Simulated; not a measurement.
# K3LuV2O8: valence-band photoemission, part 3 of 4

Aim: the valence spectrum of K3LuV2O8 from He I to hard X-rays, and which orbitals make each feature. Spin–orbit coupling is left out of the bands throughout.

DFT, PBE, plane-wave PAW, default files, scalar-relativistic (the session's first sound run).

So far, gap on the path (eV): step 2 (the base run) 3.52.

## (3) With a Hubbard U

This step: DFT, PBE+U, plane-wave PAW, default files, scalar-relativistic.

Semilocal functionals spread d and f electrons too much; a Hubbard U localises them.

input.yaml reads:

```yaml
crystal:
  lattice:
    - [5.855, 0.0, 0.0]
    - [-2.9275, 5.0705787392, 0.0]
    - [0.0, 0.0, 7.578]
  atoms:
    - { symbol: Lu, position: [0.0, 0.0, 0.5] }
    - { symbol: V, position: [0.3333333333, 0.6666666667, 0.7459], spin: 2.0 }
    - { symbol: V, position: [0.6666666667, 0.3333333333, 0.2541], spin: 2.0 }
    - { symbol: K, position: [0.3333333333, 0.6666666667, 0.2942] }
    - { symbol: K, position: [0.6666666667, 0.3333333333, 0.7058] }
    - { symbol: K, position: [0.0, 0.0, 0.0] }
    - { symbol: O, position: [0.6515, 0.82575, 0.6702] }
    - { symbol: O, position: [0.17425, 0.82575, 0.6702] }
    - { symbol: O, position: [0.17425, 0.3485, 0.6702] }
    - { symbol: O, position: [0.82575, 0.6515, 0.3298] }
    - { symbol: O, position: [0.82575, 0.17425, 0.3298] }
    - { symbol: O, position: [0.3485, 0.17425, 0.3298] }
    - { symbol: O, position: [0.3333333333, 0.6666666667, 0.964] }
    - { symbol: O, position: [0.6666666667, 0.3333333333, 0.036] }
magnetization:
  spin_polarized: true
kpoints:
  mp_grid: { grid: [3, 3, 4] }
  band_path:
    path:
      - [[0.0, 0.0, 0.0], [0.5, 0.0, 0.0], [0.333333, 0.333333, 0.0], [0.0, 0.0, 0.0], [0.0, 0.0, 0.5], [0.5, 0.0, 0.5], [0.333333, 0.333333, 0.5], [0.0, 0.0, 0.5]]
      - [[0.5, 0.0, 0.5], [0.5, 0.0, 0.0]]
      - [[0.333333, 0.333333, 0.5], [0.333333, 0.333333, 0.0]]
    npoints: 6
scf:
  occupations: { method: fermi_dirac, width: 0.02 }
  n_extra_bands: 32
hamiltonian:
  xc: pbe
  pseudopotentials: { kind: paw }
  hubbard: [{ species: V, l: d, u_eff: 3.25 }]
output:
  forces: true
  stress: true
  dos:
    projected: true
    de: 0.05
    e_range: [-36, 12]
    nscf_kmesh: { grid: [12, 12, 6] }
  fatbands: true
```

Run with:

```bash
dft run input.yaml --threads 4 --pin off --max-ram 8192MiB --backend cpu --events-out ev --progress --plain --runs-dir out
```

Numbers of over 12 decimals in the logs are rounded to 6 here.

Log:

```text
[...]
V: projections on atomic orbitals take those of the free atom [Ne] 3s2 3p6 3d3 4s2, of charge +0.00 (hamiltonian.pseudopotentials.projection_atoms); the dataset's partial waves leave at most 5.8e-7 of an orbital's norm unspanned inside its sphere
K: projections on atomic orbitals take those of the free atom [Ne] 3s2 3p6 4s1, of charge +0.00 (hamiltonian.pseudopotentials.projection_atoms); the dataset's partial waves leave at most 2.3e-7 of an orbital's norm unspanned inside its sphere
O: projections on atomic orbitals take those of the free atom [He] 2s2 2p4, of charge +0.00 (hamiltonian.pseudopotentials.projection_atoms); the dataset's partial waves leave at most 1.9e-8 of an orbital's norm unspanned inside its sphere
[...]
Crystal: 14 atoms, lattice volume = 224.977 Å³
Basis set: ecut = 420 eV, 4393 PW (Γ), exchange–correlation on 80×80×108 points (8 copies of the dense FFT grid, shifted against one another)
Bands: 95, of which v1, the nominal top of the filled ones, is band 63 counted from 1 (62 counted from 0)
Symmetry: 12 space group operations
[...]
k-points: 10 of 36
[...]
Starting moments: Σ|m| = 4 μB on 2 of 14 sites
[...]
SCF iter   1: F=—  HF=-29722.352132 eV  |F-HF|=—  |Δ(HF+E_count)|=         —  Δρ=5.78e-2 (↑5.78e-2 ↓4.38e-2)  dr2=1.77e1  dr2_m=2.61e0  M=0.000 μB ∫|m|=2.607 μB  β_m=0.30  ethr=3.10e-3  ⟨swp⟩=5.4  Hψ=8700  notcnv=0  defer=267
[...]
SCF iter   8: F=—  HF=-29718.971115 eV  |F-HF|=—  |Δ(HF+E_count)|=   4.55e-2  Δρ=7.36e-3 (↑7.36e-3 ↓7.34e-3)  dr2=3.59e-4  dr2_m=1.11e-1  M=0.000 μB ∫|m|=0.928 μB  β_m=0.30  ethr=1.94e-6  ⟨swp⟩=3.1  Hψ=3115  notcnv=0  defer=558
[...]
spin-set hold released at iteration 8 (site moments contracting): the magnetisation degrees of freedom join the quasi-Newton model from the next iteration; the mixer history was flushed
SCF iter   9: F=—  HF=-29719.003459 eV  |F-HF|=—  |Δ(HF+E_count)|=   3.23e-2  Δρ=6.20e-3 (↑6.20e-3 ↓6.14e-3)  dr2=1.99e-4  dr2_m=7.85e-2  M=0.000 μB ∫|m|=0.795 μB  β_m=0.44  ethr=2.85e-7  ⟨swp⟩=3.0  Hψ=3383  notcnv=0  defer=558
[...]
SCF iter  20: F=-29719.083516 eV  HF=-29719.083516 eV  |F-HF|=2.44e-10  |Δ(HF+E_count)|=  3.67e-10  Δρ=2.67e-7 (↑2.14e-7 ↓2.67e-7)  dr2=3.61e-10  dr2_m=4.78e-11  M=0.000 μB ∫|m|=0.000 μB  ethr=1.07e-12  ⟨swp⟩=2.0  Hψ=5642  notcnv=0
SCF 1 converged in 20 iterations: F = -29719.083516 eV  dr2 = 3.61e-10
[...]
NSCF: frozen V_eff on 57 k-points
[...]
SCF converged after 20 iterations
Magnetization: 0.0000 μB (63.0000 up, 63.0000 down)
Absolute magnetization: 0.0000 μB (∫|ρ↑−ρ↓|, with the PAW one-centre terms)
[...]
Per-site moments (μB) at R_I (Å): [(-9.461108645641433e-9, 0.902438), (-1.4437273325949493e-6, 0.681764), (-1.4437273326083474e-6, 0.681764), (-2.3598532994090455e-8, 1.032180), (-2.359853301303647e-8, 1.032180), (-2.050937887495889e-8, 1.262597), (1.0377970775083427e-6, 0.706301), (1.0377970774436563e-6, 0.706301), (1.0377970774223869e-6, 0.706301), (1.0377970774035525e-6, 0.706301), (1.0377970774251558e-6, 0.706301), (1.037797077456957e-6, 0.706301), (-8.689837623481409e-8, 0.681764), (-8.689837623911841e-8, 0.681764)]
Free energy (F): -29719.083516 eV
[...]
Internal energy: -29719.083516 eV  (E = F + TS)
E sigma→0 (E₀):  -29719.083516 eV
Fermi energy:    6.915913 eV
[...]
--- Forces (eV/Å), atoms counted from 1 ---
  atom   1  Lu     0.00000000    -0.00000000     0.00000000
  atom   2  V      0.00000000    -0.00000000     0.78522463
  atom   3  V      0.00000000     0.00000000    -0.78522463
  atom   4  K      0.00000000     0.00000000     0.20481661
  atom   5  K     -0.00000000    -0.00000000    -0.20481661
  atom   6  K      0.00000000    -0.00000000     0.00000000
  atom   7  O      0.78648196     0.45407557    -0.24240568
  atom   8  O     -0.78648196     0.45407557    -0.24240568
  atom   9  O      0.00000000    -0.90815114    -0.24240568
  atom  10  O      0.00000000     0.90815114     0.24240568
  atom  11  O      0.78648196    -0.45407557     0.24240568
  atom  12  O     -0.78648196    -0.45407557     0.24240568
  atom  13  O      0.00000000     0.00000000     0.53152939
  atom  14  O      0.00000000    -0.00000000    -0.53152939
  max |Σ_I F_I| component: 3.33e-16 eV/Å
--- Stress (GPa, compression-positive) ---
        5.865598       0.000000       0.000000
        0.000000       5.865598       0.000000
       -0.000000       0.000000       5.138880
  P = ⅓ Tr σ = 5.6234 GPa (56.234 kbar)
--- Band table (eV; the first three rows and the last of 20) ---
  k-point 0 ↑: bands = [... 59 lower, 4.8472, 4.8710, 4.9952, 4.9952, 8.7261, 8.7261, 9.3788, 9.3788, ... 28 higher]
  k-point 1 ↑: bands = [... 59 lower, 4.7462, 4.8703, 5.0277, 5.0277, 8.7797, 8.7797, 9.3621, 9.3621, ... 28 higher]
  k-point 2 ↑: bands = [... 59 lower, 4.7231, 4.8696, 5.0407, 5.0407, 8.8375, 8.8375, 9.3407, 9.3407, ... 28 higher]
  k-point 9 ↓: bands = [... 59 lower, 4.5729, 4.8463, 4.8463, 4.8490, 9.2570, 9.2766, 9.2766, 9.2969, ... 28 higher]
Occupation matrices written to <dir>
```

Wall time 1.8 min (4 threads of Arm Neoverse V2, shared host); peak memory 2.7 GiB; 7.1 min of CPU time.

This step gave:

* free energy: -29719.0835 eV
* Fermi energy: 6.916 eV
* pressure: 5.623 GPa
* gap on the k-mesh: 3.655 eV
* share of occupied states in no projected shell: 0.0041 of the occupied states in the window
* gap on the path: 3.634 eV
* least direct gap on the path: 3.731 eV

The electronic bands at the labelled points (eV, zero at the valence-band maximum; # counts the bands kept):

| point | up #37 | up #38 | up #39 | up #40 | down #37 | down #38 | down #39 | down #40 |
| --- | --- | --- | --- | --- | --- | --- | --- | --- |
| Γ | -0.22 | -0.20 | -0.08 | -0.08 | -0.22 | -0.20 | -0.08 | -0.08 |
| halfway | -0.36 | -0.24 | -0.14 | -0.02 | -0.36 | -0.24 | -0.14 | -0.02 |
| M | -0.52 | -0.28 | -0.17 | 0.02 | -0.52 | -0.28 | -0.17 | 0.02 |
| halfway | -0.56 | -0.25 | -0.15 | -0.02 | -0.56 | -0.25 | -0.15 | -0.02 |
| K | -0.66 | -0.18 | -0.18 | -0.08 | -0.66 | -0.18 | -0.18 | -0.08 |
| halfway | -0.40 | -0.24 | -0.10 | -0.06 | -0.40 | -0.24 | -0.10 | -0.06 |
| Γ | -0.22 | -0.20 | -0.08 | -0.08 | -0.22 | -0.20 | -0.08 | -0.08 |
| halfway | -0.33 | -0.20 | -0.04 | -0.04 | -0.33 | -0.20 | -0.04 | -0.04 |
| A | -0.35 | -0.20 | -0.03 | -0.03 | -0.35 | -0.20 | -0.03 | -0.03 |
| halfway | -0.37 | -0.30 | -0.11 | -0.05 | -0.37 | -0.30 | -0.11 | -0.05 |
| L | -0.47 | -0.23 | -0.20 | -0.14 | -0.47 | -0.23 | -0.20 | -0.14 |
| halfway | -0.46 | -0.23 | -0.20 | -0.19 | -0.46 | -0.23 | -0.20 | -0.19 |
| H | -0.50 | -0.23 | -0.23 | -0.22 | -0.50 | -0.23 | -0.23 | -0.22 |
| halfway | -0.42 | -0.31 | -0.12 | -0.08 | -0.42 | -0.31 | -0.12 | -0.08 |
| A | -0.35 | -0.20 | -0.03 | -0.03 | -0.35 | -0.20 | -0.03 | -0.03 |
| jump to L | -0.47 | -0.23 | -0.20 | -0.14 | -0.47 | -0.23 | -0.20 | -0.14 |
| halfway | -0.49 | -0.26 | -0.20 | -0.04 | -0.49 | -0.26 | -0.20 | -0.04 |
| M | -0.52 | -0.28 | -0.17 | 0.02 | -0.52 | -0.28 | -0.17 | 0.02 |
| jump to H | -0.50 | -0.23 | -0.23 | -0.22 | -0.50 | -0.23 | -0.23 | -0.22 |
| halfway | -0.63 | -0.20 | -0.20 | -0.14 | -0.63 | -0.20 | -0.20 | -0.14 |
| K | -0.66 | -0.18 | -0.18 | -0.08 | -0.66 | -0.18 | -0.18 | -0.08 |

Of the projections kept (Lu d, Lu f, V s, V d, K s, K p, O s, O p, not projected), the largest for each band there; the rest of the weight can lie on other orbitals:

```csv
point,up #37,up #38,up #39,up #40,down #37,down #38,down #39,down #40
Γ,O p 0.98,O p 0.99,O p 0.96,O p 0.96,O p 0.98,O p 0.99,O p 0.96,O p 0.96
M,O p 0.81,O p 0.93,O p 0.90,O p 0.99,O p 0.81,O p 0.93,O p 0.90,O p 0.99
K,O p 0.71,O p 0.96,O p 0.96,O p 0.91,O p 0.71,O p 0.96,O p 0.96,O p 0.91
Γ,O p 0.98,O p 0.99,O p 0.96,O p 0.96,O p 0.98,O p 0.99,O p 0.96,O p 0.96
A,O p 0.91,O p 0.99,O p 0.97,O p 0.97,O p 0.91,O p 0.99,O p 0.97,O p 0.97
L,O p 0.79,O p 0.87,O p 0.99,O p 0.95,O p 0.79,O p 0.87,O p 0.99,O p 0.95
```

The DOS has structure finer than the step of the table below, so its rows give means over 2 eV, whole bins alone (the curve runs from -29.5 to 11.0 eV). Peaks (eV: height): total -23.9: 60, -11.5: 60, -11.2: 95.7, -1.6: 54.7; O 2p -3.4: 19.3, -2.9: 20.3, -0.5: 14.0, -0.2: 20.3; K 3p -11.5: 59.3, -11.2: 93.6; Lu 4f -1.6: 38.6; V 3d 3.9: 8.12, 4.2: 11.8, 5.3: 11.5, 5.7: 9.97.

* holds the states left over by the projection beside any projected weight of its own, shared among the starred shells. Table of DOS by E, zero at the valence-band maximum; means over each step; 7 of 15 lines; values in states/eV/cell:

| E (eV) | total | O 2p | K 3p | Lu 4f | V 3d | Lu 5d | O 2s |
| --- | --- | --- | --- | --- | --- | --- | --- |
| -28 | 3.00 | 0.00378 | 0 | 0 | 0.00111 | 0.00890 | 7.1e-4 |
| -26 | 0 | 0 | 0 | 0 | 0 | 0 | 0 |
| -24 | 3.00 | 0.0546 | 1.7e-4 | 6.7e-5 | 0.00213 | 1.3e-4 | 0.0761 |
| -22 | 0 | 0 | 0 | 0 | 0 | 0 | 0 |
| -20 | 0 | 0 | 0 | 0 | 0 | 0 | 0 |
| -18 | 0 | 0 | 0 | 0 | 0 | 0 | 0 |
| -16 | 8.00 | 0.0231 | 0.0456 | 0.00461 | 0.353 | 0.210 | 6.72 |
| -14 | 0 | 0 | 0 | 0 | 0 | 0 | 0 |
| -12 | 8.82 | 0.0649 | 8.66 | 2.4e-4 | 0.0154 | 0.0188 | 0.0502 |
| -10 | 0.178 | 0.00184 | 0.173 | 0 | 3.0e-4 | 2.2e-4 | 0.00216 |
| -8 | 0 | 0 | 0 | 0 | 0 | 0 | 0 |
| -6 | 0 | 0 | 0 | 0 | 0 | 0 | 0 |
| -4 | 4.32 | 2.85 | 0 | 0.0272 | 0.952 | 0.270 | 0.0151 |
| -2 | 20.0 | 10.8 | 0 | 6.28 | 1.95 | 0.292 | 0.117 |
| 0 | 6.72 | 5.78 | 0 | 0.677 | 0.0677 | 0.0582 | 0.0213 |
| 2 | 0 | 0 | 0 | 0 | 0 | 0 | 0 |
| 4 | 4.35 | 1.03 | 0 | 0.00219 | 2.84 | 0.223 | 0.0330 |
| 6 | 6.40 | 1.61 | 0 | 0.00309 | 3.26 | 0.212 | 0.347 |
| 8 | 8.68 | 0.767 | 0 | 2.0e-4 | 0.239 | 2.21 | 0.244 |
| 10 | 9.99 | 0.155 | 0 | 3.7e-4 | 0.0838 | 0.243 | 0.0510 |

The two runs compared:

```
                         quantity  this run  base run  difference
             gap on the path (eV)    3.6343     3.515       0.119
least direct gap on the path (eV)    3.7309    3.6109       0.120
           gap on the k-mesh (eV)    3.6549    3.5356       0.119
```

The two runs differ clearly in the gap on the path: 3.63 eV against 3.52 eV.

At this level the gap is 3.63 eV on the path. No moment survives the cycle: this start ends non-magnetic.

## (4) Antiparallel moments

The spectrum can hang on the magnetic order, so an antiparallel start is tried.

input.yaml: that of step 3 with these lines changed.

```diff
@@ -8,3 +8,3 @@
     - { symbol: V, position: [0.3333333333, 0.6666666667, 0.7459], spin: 2.0 }
-    - { symbol: V, position: [0.6666666667, 0.3333333333, 0.2541], spin: 2.0 }
+    - { symbol: V, position: [0.6666666667, 0.3333333333, 0.2541], spin: -2.0 }
     - { symbol: K, position: [0.3333333333, 0.6666666667, 0.2942] }
```

Log:

```text
[...]
Crystal: 14 atoms, lattice volume = 224.977 Å³
Basis set: ecut = 420 eV, 4393 PW (Γ), exchange–correlation on 80×80×108 points (8 copies of the dense FFT grid, shifted against one another)
Bands: 95, of which v1, the nominal top of the filled ones, is band 63 counted from 1 (62 counted from 0)
Symmetry: 6 space group operations
[...]
k-points: 10 of 36 (time reversal used)
[...]
Starting moments: Σ|m| = 4 μB on 2 of 14 sites
Starting magnetic order: antiferromagnet; an inversion exchanges its spin sublattices: spin-degenerate at every k-point
[...]
SCF iter   1: F=—  HF=-29722.361536 eV  |F-HF|=—  |Δ(HF+E_count)|=         —  Δρ=5.11e-2 (↑5.11e-2 ↓5.11e-2)  dr2=1.77e1  dr2_m=2.57e0  M=0.000 μB ∫|m|=2.541 μB  β_m=0.30  ethr=3.10e-3  ⟨swp⟩=5.1  Hψ=8558  notcnv=0  defer=331
[...]
SCF iter  20: F=-29719.083516 eV  HF=-29719.083516 eV  |F-HF|=3.71e-10  |Δ(HF+E_count)|=  6.69e-10  Δρ=3.16e-7 (↑2.65e-7 ↓3.16e-7)  dr2=4.41e-10  dr2_m=7.04e-11  M=0.000 μB ∫|m|=0.000 μB  ethr=2.15e-12  ⟨swp⟩=2.0  Hψ=5704  notcnv=0
SCF 1 converged in 20 iterations: F = -29719.083516 eV  dr2 = 4.41e-10
[...]
SCF converged after 20 iterations
Magnetization: 0.0000 μB (63.0000 up, 63.0000 down)
Absolute magnetization: 0.0000 μB (∫|ρ↑−ρ↓|, with the PAW one-centre terms)
[...]
Per-site moments (μB) at R_I (Å): [(8.61171333355308e-10, 0.902438), (-1.1784698780907787e-6, 0.681764), (1.3197975115483012e-6, 0.681764), (3.203237268231917e-8, 1.032180), (-3.201713866336693e-8, 1.032180), (4.8961890106574645e-11, 1.262597), (1.1733326532574076e-6, 0.706301), (1.1733326533565975e-6, 0.706301), (1.1733326534540863e-6, 0.706301), (-1.2071527379103896e-6, 0.706301), (-1.2071527379373595e-6, 0.706301), (-1.2071527378485932e-6, 0.706301), (-3.4089185212543867e-7, 0.681764), (2.5409146163802145e-7, 0.681764)]
Free energy (F): -29719.083516 eV
[...]
Internal energy: -29719.083516 eV  (E = F + TS)
E sigma→0 (E₀):  -29719.083516 eV
Fermi energy:    6.915913 eV
[...]
--- Forces (eV/Å), atoms counted from 1 ---
  atom   1  Lu     0.00000000     0.00000000     0.00000488
  atom   2  V      0.00000000    -0.00000000     0.78522327
  atom   3  V     -0.00000000     0.00000000    -0.78522387
  atom   4  K      0.00000000     0.00000000     0.20481524
  atom   5  K     -0.00000000    -0.00000000    -0.20481913
  atom   6  K      0.00000000     0.00000000     0.00000001
  atom   7  O      0.78648260     0.45407594    -0.24240601
  atom   8  O     -0.78648260     0.45407594    -0.24240601
  atom   9  O     -0.00000000    -0.90815188    -0.24240601
  atom  10  O      0.00000000     0.90815081     0.24240517
  atom  11  O      0.78648167    -0.45407540     0.24240517
  atom  12  O     -0.78648167    -0.45407540     0.24240517
  atom  13  O      0.00000000     0.00000000     0.53153062
  atom  14  O     -0.00000000    -0.00000000    -0.53152841
  max |Σ_I F_I| component: 7.33e-8 eV/Å
--- Stress (GPa, compression-positive) ---
        5.865590       0.000000       0.000000
        0.000000       5.865590       0.000000
        0.000000       0.000000       5.138876
  P = ⅓ Tr σ = 5.6234 GPa (56.234 kbar)
--- Band table (eV; the first three rows and the last of 20) ---
  k-point 0 ↑: bands = [... 59 lower, 4.8472, 4.8710, 4.9952, 4.9952, 8.7261, 8.7261, 9.3788, 9.3788, ... 28 higher]
  k-point 1 ↑: bands = [... 59 lower, 4.7462, 4.8703, 5.0277, 5.0277, 8.7797, 8.7797, 9.3621, 9.3621, ... 28 higher]
  k-point 2 ↑: bands = [... 59 lower, 4.7231, 4.8696, 5.0407, 5.0407, 8.8375, 8.8375, 9.3407, 9.3407, ... 28 higher]
  k-point 9 ↓: bands = [... 59 lower, 4.5729, 4.8463, 4.8463, 4.8490, 9.2570, 9.2766, 9.2766, 9.2969, ... 28 higher]
Occupation matrices written to <dir>
```

The job ended after 4.6 min (4 threads; peak memory 2.9 GiB).

This step gave:

- symmetry operations: 6

Electronic bands along the path, in eV, zero at the valence-band maximum; # counts the bands kept:

(Unchanged from step 3.)

Of the projections kept (Lu d, Lu f, V s, V d, K s, K p, O s, O p, not projected), the largest for each band there; the rest of the weight can lie on other orbitals:

(Unchanged from step 3.)

The DOS has structure finer than the step of the table below, so its rows give means over 2 eV, whole bins alone (the curve runs from -29.5 to 11.0 eV). Peaks (eV: height): total -23.9: 60, -11.5: 60, -11.2: 95.7, -1.6: 54.8; O 2p -3.4: 19.3, -2.9: 20.3, -0.5: 14.0, -0.2: 20.3; K 3p -11.5: 59.3, -11.2: 93.6; Lu 4f -1.6: 38.6; V 3d 3.9: 8.12, 4.2: 11.8, 5.3: 11.5, 5.7: 9.97.

* holds the states left over by the projection beside any projected weight of its own, shared among the starred shells. The DOS by E, zero at the valence-band maximum; means over each step; 7 of 15 lines; values in states/eV/cell:

(Unchanged from step 3.)

The two runs compared:

```csv
quantity,this run,base run,difference
gap on the path (eV),3.6343,3.515,0.119
least direct gap on the path (eV),3.7309,3.6109,0.120
gap on the k-mesh (eV),3.6549,3.5356,0.119
```

One result that differs is the gap on the path, 3.63 eV against 3.52 eV.

No moment survives the cycle: this start ends non-magnetic.

(Part 3 of 4 ends here.)

[Logs are printed without paths, hosts, clocks, repeated set-up lines and the standing remarks that a program may print on its own settings, such as how far it seeks lower states.]

[Hosts, paths, dates, database ids (printed as entryN), source tags and the programs' standing remarks are cut or masked in the printed files.]

[Maps of the electrostatic potential energy from the program leave out the sawtooth potential of an applied field or a dipole correction, so their vacuum need not be flat; work functions include it.]

[Peak lists hold at most the 14 tallest peaks of each spectrum; further lines can be left out.]
